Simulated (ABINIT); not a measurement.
# K2PtC2 (P-3m1): G0W0 with ABINIT, start to end, part 2 of 2

Wanted: ground state, empty states, screening and self-energy for K2PtC2 (P-3m1).

ABINIT 10.8.3; LDA and many-body steps on it, plane waves. Known limits of the many-body steps: not at the basis limit; mesh may overstate the screening; no spin polarisation; d states lean on the start; no spin-orbit coupling; coarse k mesh.

So far. Step 2 (Ground state): The gap is indirect, with the least direct gap 0.04 eV higher. Step 3 (Empty states on the mesh, 3×3×2 mesh, 110 bands): On this mesh the gap is 1.142 eV. The earlier step found 0.823 eV, so this mesh misses an edge.

## Step 4: Screening, 3×3×2 mesh, 100 bands, screening to 106.1 eV

The RPA dielectric matrix is built and inverted for each q.

This step: RPA screening on LDA, plane waves, norm-conserving pseudopotentials.

Input file run.abi:

```
acell 3*1.0 Angstrom
rprim 
  5.138339320813 -0.000000000003 0.000000000000
  -2.569169660404 4.449932385090 0.000000000000
  0.000000000000 0.000000000000 5.194543300000
ntypat 3
znucl 19 78 6
natom 5
typat 1 1 2 3 3
xred 
  0.333333333333 0.666666666667 0.778237730000
  0.666666666667 0.333333333333 0.221762270000
  0.000000000000 0.000000000000 0.500000000000
  0.000000000000 0.000000000000 0.877886530000
  0.000000000000 0.000000000000 0.122113470000
pp_dirpath "pseudos"
pseudos "K.upf, Pt.upf, C.upf"
ecut 37
ngkpt 3 3 2
nshiftk 1
shiftk 0 0 0
kptopt 1
chksymbreak 0
istwfk *1
occopt 1
irdwfk 1
optdriver 3
nband 100
ecuteps 3.9
inclvkb 2
awtr 1
symchi 1
indata_prefix "in"
outdata_prefix "out"
tmpdata_prefix "tmp"
```

On the command line:

```sh
OMP_NUM_THREADS=1 mpirun -n 4 abinit run.abi > log
```

Numbers of over 12 decimals in the logs are rounded to 6 here.

The log of the run:

```text
.Version 10.8.3 of ABINIT. v10.8.2 released Aug 2026.

 Symmetries : space group P-3 m 1 (#164); Bravais hP (primitive hexag.)
[... echo of the input left out ...]
== DATASET  1 ==================================================================
-   mpi_nproc: 4, omp_nthreads: 1 (-1 if OMP is not activated)

--- !DatasetInfo
iteration_state: {dtset: 1, }
dimensions: {natom: 5, nkpt: 6, mband: 100, nsppol: 1, nspinor: 1, nspden: 1, mpw: 8625, }
cutoff_energies: {ecut:  37.0, pawecutdg:  -1.0, }
electrons: {nelect:   4.40000000E+01, charge:   0.00000000E+00, occopt:   1.00000000E+00, tsmear:   1.00000000E-02, }

 SCREENING: Calculation of the susceptibility and dielectric matrices

 Based on a program developped by R.W. Godby, V. Olevano, G. Onida, and L. Reining.
 Incorporated in ABINIT by V. Olevano, G.-M. Rignanese, and M. Torrent.
.Using double precision arithmetic ; gwpc =  8

[... cell and pseudopotentials left out ...]
--------------------------------------------------------------------------------

 ==== K-mesh for the wavefunctions ====
 Number of points in the irreducible wedge :     6
[... list of points left out ...]
 Together with 12 symmetry operations and time-reversal symmetry
 yields    18 points in the full Brillouin Zone.

 ==== Q-mesh for the screening function ====
 Number of points in the irreducible wedge :     6
[... list of points left out ...]
 Together with 12 symmetry operations and time-reversal symmetry
 yields    18 points in the full Brillouin Zone.

 setmesh: FFT mesh size selected  =    32x   32x   36
          total number of points  =        36864

 vcoul_init : cutoff-mode = AUXILIARY_FUNCTION
 q-points for optical limit:   1
     1)      0.000010    0.000020    0.000030

- screening: taking advantage of time-reversal symmetry
- Maximum band index for partially occupied states nbvw = 22
- Remaining bands to be divided among processors   nbcw = 78
- Number of bands treated by each node ~19

 Number of electrons calculated from density =   44.0000; Expected =   44.0000
 average of density, n =  0.054895
 r_s =    1.6323
 omega_plasma =   22.6007 [eV]

 calculating chi0 at frequencies [eV] :
  1    0.000000E+00    0.000000E+00
  2    0.000000E+00    2.260070E+01

--------------------------------------------------------------------------------
  q-point number  1        q = ( 0.000000, 0.000000, 0.000000) [r.l.u.]
--------------------------------------------------------------------------------
[... chi0 elements left out ...]
 For q-point:  0.000010 0.000020 0.000030
  dielectric constant =  28.7561
  dielectric constant without local fields =  35.6896

  Average fulfillment of the sum rule on Im[epsilon] for q-point    1 :     51.44  [%]
[... wings left out ...]
  q-point number  2        q = ( 0.333333, 0.000000, 0.000000) [r.l.u.]
--------------------------------------------------------------------------------
[... chi0 elements left out ...]
  Average fulfillment of the sum rule on Im[epsilon] for q-point    2 :     61.02  [%]

 [... 4 further q-points ...]
```

Wall time 47 s (4 MPI ranks of Arm Neoverse V1, shared host); peak memory 1.2 GiB; 3.1 min of CPU time.

Numbers from this step:

```
ε∞ with local fields, on this mesh, along the program's q direction : 28.76
the same without local fields                                       : 35.69
plasma frequency                                                    : 22.60 eV
plane waves in the screening matrix                                 : 315
```

Local fields lower ε∞ by 19 %. On a Γ-centred mesh this coarse the value itself is usually too large, while a short band sum pulls it down.

## Step 5: Self-energy, 3×3×2 mesh, 100 bands, screening to 106.1 eV

The self-energy is evaluated for the states that the input lists, and the levels follow from it, in one-shot runs by the linearised quasiparticle equation.

This step: G0W0 on LDA, plane waves, norm-conserving pseudopotentials.

Edit run.abi of step 4 so:

```diff
@@ -26,8 +26,19 @@
 irdwfk 1
-optdriver 3
+optdriver 4
 nband 100
+gwcalctyp 0
+ecutsigx 37
+symsigma 1
+nkptgw 3
+kptgw 
+  0.0000000000 0.0000000000 0.5000000000
+  0.3333333333 0.0000000000 0.5000000000
+  0.0000000000 0.0000000000 0.0000000000
+bdgw 
+  21 24
+  21 24
+  21 24
 ecuteps 3.9
-inclvkb 2
-awtr 1
-symchi 1
+irdscr 1
+ppmodel 1
 indata_prefix "in"
```

The log of the run:

```text
.Version 10.8.3 of ABINIT. v10.8.2 released Aug 2026.

 Symmetries : space group P-3 m 1 (#164); Bravais hP (primitive hexag.)
[... echo of the input left out ...]
== DATASET  1 ==================================================================
-   mpi_nproc: 4, omp_nthreads: 1 (-1 if OMP is not activated)

--- !DatasetInfo
iteration_state: {dtset: 1, }
dimensions: {natom: 5, nkpt: 6, mband: 100, nsppol: 1, nspinor: 1, nspden: 1, mpw: 8625, }
cutoff_energies: {ecut:  37.0, pawecutdg:  -1.0, }
electrons: {nelect:   4.40000000E+01, charge:   0.00000000E+00, occopt:   1.00000000E+00, tsmear:   1.00000000E-02, }

 SIGMA: Calculation of the GW corrections

 Based on a program developped by R.W. Godby, V. Olevano, G. Onida, and L. Reining.
 Incorporated in ABINIT by V. Olevano, G.-M. Rignanese, and M. Torrent.
.Using double precision arithmetic ; gwpc =  8

[... cell and pseudopotentials left out ...]
--------------------------------------------------------------------------------

 ==== K-mesh for the wavefunctions ====
 Number of points in the irreducible wedge :     6
[... list of points left out ...]
 Together with 12 symmetry operations and time-reversal symmetry
 yields    18 points in the full Brillouin Zone.

 ==== Q-mesh for screening function ====
 Number of points in the irreducible wedge :     6
[... list of points left out ...]
 Together with 12 symmetry operations and time-reversal symmetry
 yields    18 points in the full Brillouin Zone.

 vcoul_init : cutoff-mode = AUXILIARY_FUNCTION
 q-points for optical limit:   1
     1)      0.000010    0.000020    0.000030
 setmesh: FFT mesh size selected  =    48x   48x   54
          total number of points  =       124416

 Number of electrons calculated from density =   44.0000; Expected =   44.0000
 average of density, n =  0.054895
 r_s =    1.6323
 omega_plasma =   22.6007 [eV]

 === KS Band Gaps ===
  >>>> For spin  1
   Minimum direct gap =   1.1707 [eV], located at k-point      :   0.3333  0.0000  0.5000
   Fundamental gap    =   1.1416 [eV], Top of valence bands at :   0.0000  0.0000  0.5000
                                       Bottom of conduction at :   0.3333  0.0000  0.5000
 SIGMA fundamental parameters:
 PLASMON POLE MODEL  1
 number of plane-waves for SigmaX                 8589
 number of plane-waves for SigmaC and W            315
 number of plane-waves for wavefunctions          8589
 number of bands                                   100
 number of independent spin polarizations            1
 number of spinorial components                      1
 number of k-points in IBZ                           6
 number of q-points in IBZ                           6
 number of symmetry operations                      12
 number of k-points in BZ                           18
 number of q-points in BZ                           18
 number of frequencies for dSigma/dE                 9
 frequency step for dSigma/dE [eV]                0.25
 number of omega for Sigma on real axis              0
 max omega for Sigma on real axis  [eV]           0.00
 zcut for avoiding poles [eV]                     0.10

 EPSILON^-1 parameters (SCR file):
 dimension of the eps^-1 matrix on file            315
 dimension of the eps^-1 matrix used               315
 number of plane-waves for wavefunctions          8589
 number of bands                                   100
 number of q-points in IBZ                           6
 number of frequencies                               2
 number of real frequencies                          1
 number of imag frequencies                          1

 matrix elements of self-energy operator (all in [eV])

 Perturbative Calculation

--- !SelfEnergy_ee
iteration_state: {dtset: 1, }
kpoint     : [   0.000,    0.000,    0.500, ]
spin       : 1
KS_gap     :    2.019
QP_gap     :    3.092
Delta_QP_KS:    1.074
data: !SigmaeeData |
     Band     E0 <VxcDFT>   SigX SigC(E0)      Z dSigC/dE  Sig(E)    E-E0       E
       21   3.802 -18.380 -21.546   3.376   0.770  -0.298 -18.219   0.161   3.964
       22   3.802 -18.380 -21.546   3.376   0.770  -0.298 -18.219   0.161   3.964
       23   5.821 -11.100  -6.618  -2.937   0.799  -0.252  -9.866   1.235   7.056
       24   5.821 -11.100  -6.618  -2.937   0.799  -0.252  -9.866   1.235   7.056

--- !SelfEnergy_ee
iteration_state: {dtset: 1, }
kpoint     : [   0.333,    0.000,    0.500, ]
spin       : 1
KS_gap     :    1.171
QP_gap     :    1.900
Delta_QP_KS:    0.729
data: !SigmaeeData |
     Band     E0 <VxcDFT>   SigX SigC(E0)      Z dSigC/dE  Sig(E)    E-E0       E
       21   3.751 -18.317 -21.517   3.395   0.771  -0.297 -18.166   0.151   3.902
       22   3.773 -18.261 -21.416   3.356   0.771  -0.298 -18.106   0.155   3.929
       23   4.944 -10.041  -6.257  -2.687   0.806  -0.240  -9.156   0.884   5.828
       24   5.963 -11.183  -6.786  -2.923   0.797  -0.255 -10.008   1.175   7.139

--- !SelfEnergy_ee
iteration_state: {dtset: 1, }
kpoint     : [   0.000,    0.000,    0.000, ]
spin       : 1
KS_gap     :    4.930
QP_gap     :    5.720
Delta_QP_KS:    0.789
data: !SigmaeeData |
     Band     E0 <VxcDFT>   SigX SigC(E0)      Z dSigC/dE  Sig(E)    E-E0       E
       21   2.347 -19.266 -23.897   4.620   0.753  -0.328 -19.274  -0.008   2.339
       22   2.347 -19.266 -23.897   4.620   0.753  -0.328 -19.274  -0.008   2.339
       23   7.278  -9.570  -5.253  -3.364   0.819  -0.221  -8.789   0.781   8.059
       24   7.775  -7.757  -3.120  -3.568   0.825  -0.213  -6.876   0.881   8.656

== END DATASET(S) ==============================================================
================================================================================

 -outvars: echo values of variables after computation  --------
           etotal      0.0000000000E+00
            nband         100
             nkpt           6
          spgroup         164
 [... the other variables as echoed above ...]

 Calculation completed.
```

Wall time 17 s (4 MPI ranks); peak memory 0.97 GiB; 70 s of CPU time.

Numbers from this step:

* G0W0 gap on the points computed: 1.864 eV
* starting gap on the mesh: 1.142 eV
* k of the valence top: 0, 0, 0.5
* k of the conduction bottom: 0.3333, 0, 0.5
* Z at the valence top: 0.77
* Z at the conduction bottom: 0.806
* least direct G0W0 gap on the computed points: 1.899 eV

The gap on the mesh goes from 1.14 eV to 1.86 eV, a correction of +0.72 eV. The start differs from the 0.82 eV found before because the two sample other k points.

Limits: finite bands, cutoff and mesh; no spin polarisation; d states lean on the start; no spin-orbit coupling; coarse k mesh. v1 is the top filled band, c1 the lowest empty one. The levels before and after the correction (eV, zero at the valence-band top of each column):

|  | conduction bottom | valence top |
| --- | --- | --- |
| Kohn-Sham | 1.14 | 0.00 |
| G0W0 | 1.86 | 0.00 |

```
                      level  energy (eV)
Kohn-Sham   (0 0 0.5) v2-v1        0.000
Kohn-Sham   (0 0 0.5) c1-c2        2.019
Kohn-Sham  (0.333 0 0.5) v2       -0.051
Kohn-Sham  (0.333 0 0.5) v1       -0.029
Kohn-Sham  (0.333 0 0.5) c1        1.142
Kohn-Sham  (0.333 0 0.5) c2        2.161
     G0W0   (0 0 0.5) v2-v1        0.000
     G0W0   (0 0 0.5) c1-c2        3.092
     G0W0  (0.333 0 0.5) v2       -0.062
     G0W0  (0.333 0 0.5) v1       -0.035
     G0W0  (0.333 0 0.5) c1        1.864
     G0W0  (0.333 0 0.5) c2        3.175
```

## Step 6: Where the time went

Times are wall times on 4 MPI ranks of Arm Neoverse V1, shared host, good to a factor of about two.

| step | time | share | memory (GiB) |
| --- | --- | --- | --- |
| ground state | 88 s | 39 % | 0.46 |
| empty states on the mesh | 75 s | 33 % | 0.41 |
| screening | 47 s | 21 % | 1.2 |
| self-energy | 17 s | 8 % | 0.97 |

## Step 7: Results

| Item | Value |
| --- | --- |
| LDA gap | 0.82 eV, indirect (only 38 meV under the direct gap) |
| G0W0 gap on the mesh | 1.86 eV |
| G0W0 gap over the zone (rigid shift) | 1.55 eV |
| GW settings | 3×3×2 mesh, 100 bands, screening to 106.1 eV, Godby-Needs plasmon pole |
| known limits | not at the basis limit; mesh may overstate the screening; no spin polarisation; d states lean on the start; no spin-orbit coupling; coarse k mesh |

What this shows: G0W0 moves the gap on the mesh from 1.14 eV to 1.86 eV (+0.72 eV), with Z of 0.77 and 0.81 at the edges. The mesh misses the band edges by 0.32 eV in all; a rigid shift gives 1.55 eV for the zone. Local fields lower the RPA ε∞ on this mesh from 35.69 to 28.76; a Γ-centred mesh this coarse tends to raise both, most where the direct gap is narrow, while a short band sum lowers them. Only 3 of the mesh's irreducible points were corrected, so a valley elsewhere could overtake. Bands and cutoff are finite, so the gap is not at the basis limit. The miss can reach some tenths of an eV and take either sign; the mesh is an error of its own. In the G0W0 run levels were corrected at 3 k points alone, so a gap called «on the mesh» is the least over those, and an edge elsewhere would be missed. A denser mesh or path gives a starting gap of 0.82 eV: the GW mesh misses a band edge, so its gaps are not the fundamental one. The 3×3×2 mesh is coarse for this cell, which bears on the long-range parts of exchange and screening. The RPA ε∞ on this mesh reaches over 25; with a narrow direct gap a coarse mesh can overstate it, and the correction is then too small. The runs have no spin polarisation. For a closed low-spin shell that is the natural state; where a d or f shell is open it is a constraint, and the gap is then not the crystal's own. With d states at the gap, one-shot GW leans hard on its start. The many-body steps are scalar-relativistic: spin-orbit coupling is not in them.

[Paths, hosts, dates, memory and timing lines, banners, echoed tables and standing remarks are left out of the program output.]

[Logs are printed without paths, hosts, clocks, repeated set-up lines and the standing remarks that a program may print on its own settings, such as how far it seeks lower states.]

[Runs of the session that timed out or met a known fault of the program may be left out.]

[Hosts, paths, dates, database ids (printed as entryN), source tags and the programs' standing remarks are cut or masked in the printed files.]

[G0W0 gaps are taken among the corrected bands and points alone; a level outside them can change the order at an edge.]

[Where the unnamed code stands beside ABINIT at settings called matched, ABINIT's density can come from a denser mesh and the files from another edition; pairs whose starting gaps differed by over 0.03 eV were left out, so agreement reads better than it is.]
